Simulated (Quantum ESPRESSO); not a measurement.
# Grüneisen parameters and expansion of LiCl (Fm-3m), part 3 of 8

Wanted: mode Grüneisen parameters of LiCl and a free-energy fit over volumes.

Measurements to reproduce:
- volume expansion coefficient 131.4 1e-6/K and heat capacity C_P per formula unit 48.1 J/mol/K near room temperature (given in “High-Throughput Prediction of Finite-Temperature Properties using the Quasi-Harmonic Approximation”, 2016, arXiv:1603.06924)
- volume expansion coefficient 131.1 1e-6/K near room temperature (given in “Descriptors for thermal expansion in solids”, 2017, arXiv:1701.03966)

Quantum ESPRESSO 7.5; DFT LDA, scalar-relativistic, plane waves, GBRV ultrasoft pseudopotentials.

So far. Step 2 (Probe on a coarse mesh): The start is under -3.3 GPa at this level and looks like an insulator or semiconductor on this mesh. Step 3 (Finding the static equilibrium): After the last step pw.x solved the final cell once more on a basis chosen for it, which moves the energy without moving the atoms.

The database entry behind the starting cell differs from later determinations by our own check (0.1 to 0.3 % short, probably kX units), so it need not match the best structure at ambient conditions.

## Step 4: Ground state at this cell

A tight ground state at this cell gives the energy of this member; its pressure is the stress at this cutoff, which can carry an offset from the finite basis.

scf.in

```
&CONTROL
  calculation = 'scf'
  prefix      = 'x'
  outdir      = './tmp'
  pseudo_dir  = './pseudo'
  tprnfor     = .true.
  tstress     = .true.
/
&SYSTEM
  ibrav       = 0
  nat         = 2
  ntyp        = 2
  ecutwfc     = 45.0
  ecutrho     = 270.0
  occupations = 'fixed'
  nbnd        = 7
/
&ELECTRONS
  conv_thr         = 1.0d-12
  mixing_beta      = 0.7
  electron_maxstep = 100
/
ATOMIC_SPECIES
 Li      6.9400  Li.upf
 Cl     35.4500  Cl.upf
CELL_PARAMETERS angstrom
     0.000000000    2.481870054    2.481870054
     2.481870054    0.000000000    2.481870054
     2.481870054    2.481870054    0.000000000
ATOMIC_POSITIONS crystal
 Li     0.000000000   0.000000000   0.000000000
 Cl     0.500000000   0.500000000   0.500000000
K_POINTS automatic
 8 8 8 0 0 0
```

Launch:

```
$ OMP_NUM_THREADS=1 mpirun -n 4 pw.x -nk 4 -in scf.in > scf.out
```

Output:

```text
[banner, memory and clock lines left out]
Program PWSCF v.7.5

     Message from routine setup:
     using ibrav=0 with symmetry is DISCOURAGED, use correct ibrav instead

     G-vector sticks info

     bravais-lattice index     =            0
     lattice parameter (alat)  =       6.6327  a.u.
     unit-cell volume          =     206.3306 (a.u.)^3
     number of atoms/cell      =            2
     number of atomic types    =            2
     number of electrons       =        10.00
     number of Kohn-Sham states=            7
     kinetic-energy cutoff     =      45.0000  Ry
     charge density cutoff     =     270.0000  Ry
     scf convergence threshold =      1.0E-12
     mixing beta               =       0.7000
     number of iterations used =            8  plain     mixing
     Exchange-correlation=  SLA  PZ   NOGX NOGC
                           (   1   1   0   0   0   0   0)

     celldm(1)=   6.632739  celldm(2)=   0.000000  celldm(3)=   0.000000
     celldm(4)=   0.000000  celldm(5)=   0.000000  celldm(6)=   0.000000

     crystal axes: (cart. coord. in units of alat)
               a(1) = (   0.000000   0.707107   0.707107 )
               a(2) = (   0.707107   0.000000   0.707107 )
               a(3) = (   0.707107   0.707107   0.000000 )

     reciprocal axes: (cart. coord. in units 2 pi/alat)
               b(1) = ( -0.707107  0.707107  0.707107 )
               b(2) = (  0.707107 -0.707107  0.707107 )
               b(3) = (  0.707107  0.707107 -0.707107 )

     PseudoPot. # 1 for Li read from file:
     ./pseudo/Li.upf
     Pseudo is Ultrasoft, Zval =  3.0
     Using radial grid of  751 points,  5 beta functions with:
                l(1) =   0
                l(2) =   0
                l(3) =   0
                l(4) =   1
                l(5) =   1
     Q(r) pseudized with 10 coefficients,  rinner =    1.150   1.150   1.150

     PseudoPot. # 2 for Cl read from file:
     ./pseudo/Cl.upf
     Pseudo is Ultrasoft + core correction, Zval =  7.0
     Using radial grid of  909 points,  6 beta functions with:
                l(1) =   0
                l(2) =   0
                l(3) =   1
                l(4) =   1
                l(5) =   2
                l(6) =   2
     Q(r) pseudized with  8 coefficients,  rinner =    1.300   1.300   1.300
                                                       1.300   1.300

     atomic species   valence    mass     pseudopotential
     Li                3.00     6.94000     Li( 1.00)
     Cl                7.00    35.45000     Cl( 1.00)

     48 Sym. Ops., with inversion, found

   Cartesian axes

     site n.     atom                  positions (alat units)
         1        Li     tau(   1) = (   0.0000000   0.0000000   0.0000000  )
         2        Cl     tau(   2) = (   0.7071068   0.7071068   0.7071068  )

     number of k points=    29
                       cart. coord. in units 2pi/alat
        k(    1) = (   0.0000000   0.0000000   0.0000000), wk =   0.0039062
        k(    2) = (   0.0883883   0.0883883  -0.0883883), wk =   0.0312500
        k(    3) = (   0.1767767   0.1767767  -0.1767767), wk =   0.0312500
        k(    4) = (   0.2651650   0.2651650  -0.2651650), wk =   0.0312500
        k(    5) = (  -0.3535534  -0.3535534   0.3535534), wk =   0.0156250
        k(    6) = (   0.1767767   0.0000000   0.0000000), wk =   0.0234375
        k(    7) = (   0.2651650   0.0883883  -0.0883883), wk =   0.0937500
        k(    8) = (   0.3535534   0.1767767  -0.1767767), wk =   0.0937500
        k(    9) = (  -0.2651650  -0.4419417   0.4419417), wk =   0.0937500
        k(   10) = (  -0.1767767  -0.3535534   0.3535534), wk =   0.0937500
        k(   11) = (  -0.0883883  -0.2651650   0.2651650), wk =   0.0937500
        k(   12) = (   0.0000000  -0.1767767   0.1767767), wk =   0.0468750
        k(   13) = (   0.3535534   0.0000000   0.0000000), wk =   0.0234375
        k(   14) = (   0.4419417   0.0883883  -0.0883883), wk =   0.0937500
        k(   15) = (  -0.1767767  -0.5303301   0.5303301), wk =   0.0937500
        k(   16) = (  -0.0883883  -0.4419417   0.4419417), wk =   0.0937500
[...]
k(   22) = (   0.3535534   0.1767767   0.0000000), wk =   0.0937500
        k(   23) = (  -0.2651650  -0.4419417   0.6187184), wk =   0.1875000
        k(   24) = (  -0.1767767  -0.3535534   0.5303301), wk =   0.0937500
        k(   25) = (  -0.1767767  -0.5303301   0.7071068), wk =   0.0937500
        k(   26) = (  -0.0883883  -0.4419417   0.6187184), wk =   0.1875000
        k(   27) = (   0.0000000  -0.3535534   0.5303301), wk =   0.0937500
        k(   28) = (  -0.7071068   0.1767767  -0.0000000), wk =   0.0468750
        k(   29) = (  -0.7071068   0.3535534   0.0000000), wk =   0.0234375

     Dense  grid:    15473 G-vectors     FFT dimensions: (  36,  36,  36)

     Smooth grid:     8393 G-vectors     FFT dimensions: (  30,  30,  30)

     Initial potential from superposition of free atoms

     starting charge       9.5492, renormalised to      10.0000

     negative rho (up, down):  1.536E-02 0.000E+00
     Starting wfcs are    9 randomized atomic wfcs

     per-process dynamical memory:    17.5 Mb

     Self-consistent Calculation

     iteration #  1     ecut=    45.00 Ry     beta= 0.70
     Davidson diagonalization with overlap
     ethr =  1.00E-02,  avg # of iterations =  4.0

     Threshold (ethr) on eigenvalues was too large:
     Diagonalizing with lowered threshold

     Davidson diagonalization with overlap
     ethr =  1.69E-04,  avg # of iterations =  3.4

     negative rho (up, down):  1.434E-02 0.000E+00

     total energy              =     -47.85855368 Ry
     estimated scf accuracy    <       0.01871837 Ry

     iteration #  2     ecut=    45.00 Ry     beta= 0.70
     Davidson diagonalization with overlap
     ethr =  1.87E-04,  avg # of iterations =  1.8

     negative rho (up, down):  1.422E-02 0.000E+00

     total energy              =     -47.85970313 Ry
     estimated scf accuracy    <       0.00084446 Ry

     iteration #  3     ecut=    45.00 Ry     beta= 0.70
     Davidson diagonalization with overlap
     c_bands:  1 eigenvalues not converged
     ethr =  8.44E-06,  avg # of iterations =  7.3

     negative rho (up, down):  1.419E-02 0.000E+00

     total energy              =     -47.86000134 Ry
     estimated scf accuracy    <       0.00002373 Ry

     iteration #  4     ecut=    45.00 Ry     beta= 0.70
     Davidson diagonalization with overlap
     ethr =  2.37E-07,  avg # of iterations =  5.4

     negative rho (up, down):  1.417E-02 0.000E+00

     total energy              =     -47.86002314 Ry
     estimated scf accuracy    <       0.00000144 Ry

     iteration #  5     ecut=    45.00 Ry     beta= 0.70
     Davidson diagonalization with overlap
     ethr =  1.44E-08,  avg # of iterations =  4.4

     negative rho (up, down):  1.417E-02 0.000E+00

     total energy              =     -47.86002394 Ry
     estimated scf accuracy    <       0.00000010 Ry

     iteration #  6     ecut=    45.00 Ry     beta= 0.70
     Davidson diagonalization with overlap
     ethr =  9.69E-10,  avg # of iterations =  4.3

     negative rho (up, down):  1.416E-02 0.000E+00

     total energy              =     -47.86002400 Ry
     estimated scf accuracy    <          3.4E-10 Ry

     iteration #  7     ecut=    45.00 Ry     beta= 0.70
     Davidson diagonalization with overlap
     ethr =  3.37E-12,  avg # of iterations =  8.9

     negative rho (up, down):  1.416E-02 0.000E+00

     total energy              =     -47.86002400 Ry
     estimated scf accuracy    <          8.4E-11 Ry

     iteration #  8     ecut=    45.00 Ry     beta= 0.70
     Davidson diagonalization with overlap
     ethr =  8.41E-13,  avg # of iterations =  2.2

     negative rho (up, down):  1.416E-02 0.000E+00

     total energy              =     -47.86002400 Ry
     estimated scf accuracy    <          6.6E-12 Ry

     iteration #  9     ecut=    45.00 Ry     beta= 0.70
     Davidson diagonalization with overlap
     ethr =  1.00E-13,  avg # of iterations =  2.7

     negative rho (up, down):  1.416E-02 0.000E+00

     End of self-consistent calculation

          k = 0.0000 0.0000 0.0000 (  1067 PWs)   bands (ev):

   -39.9346 -11.3608   2.3610   2.3610   2.3610   8.9569  13.9998

          k = 0.0884 0.0884-0.0884 (  1034 PWs)   bands (ev):

   -39.9338 -11.2667   1.7391   2.3113   2.3113   9.4176  13.2824

          k = 0.1768 0.1768-0.1768 (  1053 PWs)   bands (ev):

   -39.9319 -11.0240   0.5010   2.1989   2.1989   9.5897  12.7922

          k = 0.2652 0.2652-0.2652 (  1050 PWs)   bands (ev):

   -39.9299 -10.7546  -0.5508   2.0964   2.0964   9.0893  11.8474

          k =-0.3536-0.3536 0.3536 (  1056 PWs)   bands (ev):

   -39.9291 -10.6334  -0.9575   2.0566   2.0566   8.8492  11.5193

          k = 0.1768 0.0000 0.0000 (  1038 PWs)   bands (ev):

   -39.9335 -11.2340   1.8157   2.1341   2.1341   9.7131  13.6728

          k = 0.2652 0.0884-0.0884 (  1046 PWs)   bands (ev):

   -39.9320 -11.0367   0.8464   1.9379   2.0199  10.3123  12.3309

          k = 0.3536 0.1768-0.1768 (  1047 PWs)   bands (ev):

   -39.9301 -10.7679  -0.2245   1.7948   1.8355   9.9457  11.6401

          k =-0.2652-0.4419 0.4419 (  1051 PWs)   bands (ev):

   -39.9289 -10.5884  -0.8179   1.5537   1.8770   9.5531  11.4577

          k =-0.1768-0.3536 0.3536 (  1054 PWs)   bands (ev):

   -39.9292 -10.6309  -0.6735   1.4385   2.0391   9.5952  11.8662

          k =-0.0884-0.2652 0.2652 (  1049 PWs)   bands (ev):

   -39.9307 -10.8620   0.1310   1.5266   2.2368  10.0009  12.2994

          k = 0.0000-0.1768 0.1768 (  1049 PWs)   bands (ev):

   -39.9326 -11.1212   1.1447   1.8674   2.3541   9.9607  12.6018

          k = 0.3536 0.0000 0.0000 (  1062 PWs)   bands (ev):

   -39.9310 -10.8939   0.5890   1.6359   1.6359  11.2119  11.9782

          k = 0.4419 0.0884-0.0884 (  1048 PWs)   bands (ev):

   -39.9295 -10.6626  -0.1467   1.2955   1.4602  10.7516  11.4020

          k =-0.1768-0.5303 0.5303 (  1053 PWs)   bands (ev):

   -39.9283 -10.4744  -0.6027   0.7832   1.4896  10.3063  11.9227

          k =-0.0884-0.4419 0.4419 (  1058 PWs)   bands (ev):

   -39.9282 -10.4596  -0.5022   0.3945   1.7117  10.2146  12.4011

          k = 0.0000-0.3536 0.3536 (  1049 PWs)   bands (ev):

[...]
k = 0.5303-0.0000 0.0000 (  1042 PWs)   bands (ev):

[...]
k =-0.0884-0.6187 0.6187 (  1048 PWs)   bands (ev):

[...]
k = 0.0000-0.5303 0.5303 (  1063 PWs)   bands (ev):

[...]
k =-0.7071 0.0000 0.0000 (  1034 PWs)   bands (ev):

[...]
k = 0.3536 0.1768 0.0000 (  1046 PWs)   bands (ev):

   -39.9305 -10.8206   0.2611   1.2939   1.9515  10.9760  11.8086

          k =-0.2652-0.4419 0.6187 (  1049 PWs)   bands (ev):

   -39.9289 -10.5841  -0.3790   0.8764   1.7631  10.6631  11.5300

          k =-0.1768-0.3536 0.5303 (  1058 PWs)   bands (ev):

   -39.9283 -10.4790  -0.6658   0.7635   1.6573  10.4295  11.4954

          k =-0.1768-0.5303 0.7071 (  1051 PWs)   bands (ev):

   -39.9284 -10.4699  -0.5264   0.7950   1.3172  10.8915  11.2142

          k =-0.0884-0.4419 0.6187 (  1056 PWs)   bands (ev):

   -39.9277 -10.3608  -0.5359   0.2446   1.2740  10.8526  12.2345

          k = 0.0000-0.3536 0.5303 (  1054 PWs)   bands (ev):

   -39.9280 -10.4112  -0.2417   0.0028   1.4795  10.9471  12.2157

          k =-0.7071 0.1768-0.0000 (  1058 PWs)   bands (ev):

   -39.9275 -10.3054  -0.8760   0.6053   1.0588  10.6540  10.9584

          k =-0.7071 0.3536 0.0000 (  1048 PWs)   bands (ev):

   -39.9275 -10.3125  -0.2161  -0.2161   1.0949  11.9964  12.3671

     highest occupied, lowest unoccupied level (ev):     2.3610    8.8492

!    total energy              =     -47.86002400 Ry
     estimated scf accuracy    <          2.2E-13 Ry

     The total energy is the sum of the following terms:
     one-electron contribution =      -8.96089142 Ry
     hartree contribution      =       7.05477759 Ry
     xc contribution           =     -12.72500318 Ry
     ewald contribution        =     -33.22890700 Ry

     convergence has been achieved in   9 iterations

     negative rho (up, down):  1.416E-02 0.000E+00

     Forces acting on atoms (cartesian axes, Ry/au):

     atom    1 type  1   force =    -0.00000000   -0.00000000    0.00000000
     atom    2 type  2   force =    -0.00000000   -0.00000000    0.00000000

     Total force =     0.000000     Total SCF correction =     0.000000

     Computing stress (Cartesian axis) and pressure

     negative rho (up, down):  1.416E-02 0.000E+00
          total   stress  (Ry/bohr**3)                   (kbar)     P=        0.04
   0.00000026  -0.00000000   0.00000000            0.04       -0.00        0.00
  -0.00000000   0.00000026  -0.00000000           -0.00        0.04       -0.00
  -0.00000000   0.00000000   0.00000026           -0.00        0.00        0.04

     XML data file, charge density, pseudopotentials, collected wavefunctions
```

The job ended after 2.4 s (4 MPI ranks of Intel Xeon 6975P-C (Granite Rapids), shared host; 8.8 s of CPU time).

On a basis chosen for the relaxed cell the pressure is 0.004 GPa, small enough for phonons.

(Continued in part 4 of 8.)

[Logs are printed without paths, hosts, clocks, repeated set-up lines and the standing remarks that a program may print on its own settings, such as how far it seeks lower states.]

[Hosts, paths, dates, database ids (printed as entryN), source tags and the programs' standing remarks are cut or masked in the printed files.]

[A step with changed settings may run another functional than the one named; its input shows which.]

[Of the runs on displaced cells, only some may be shown.]
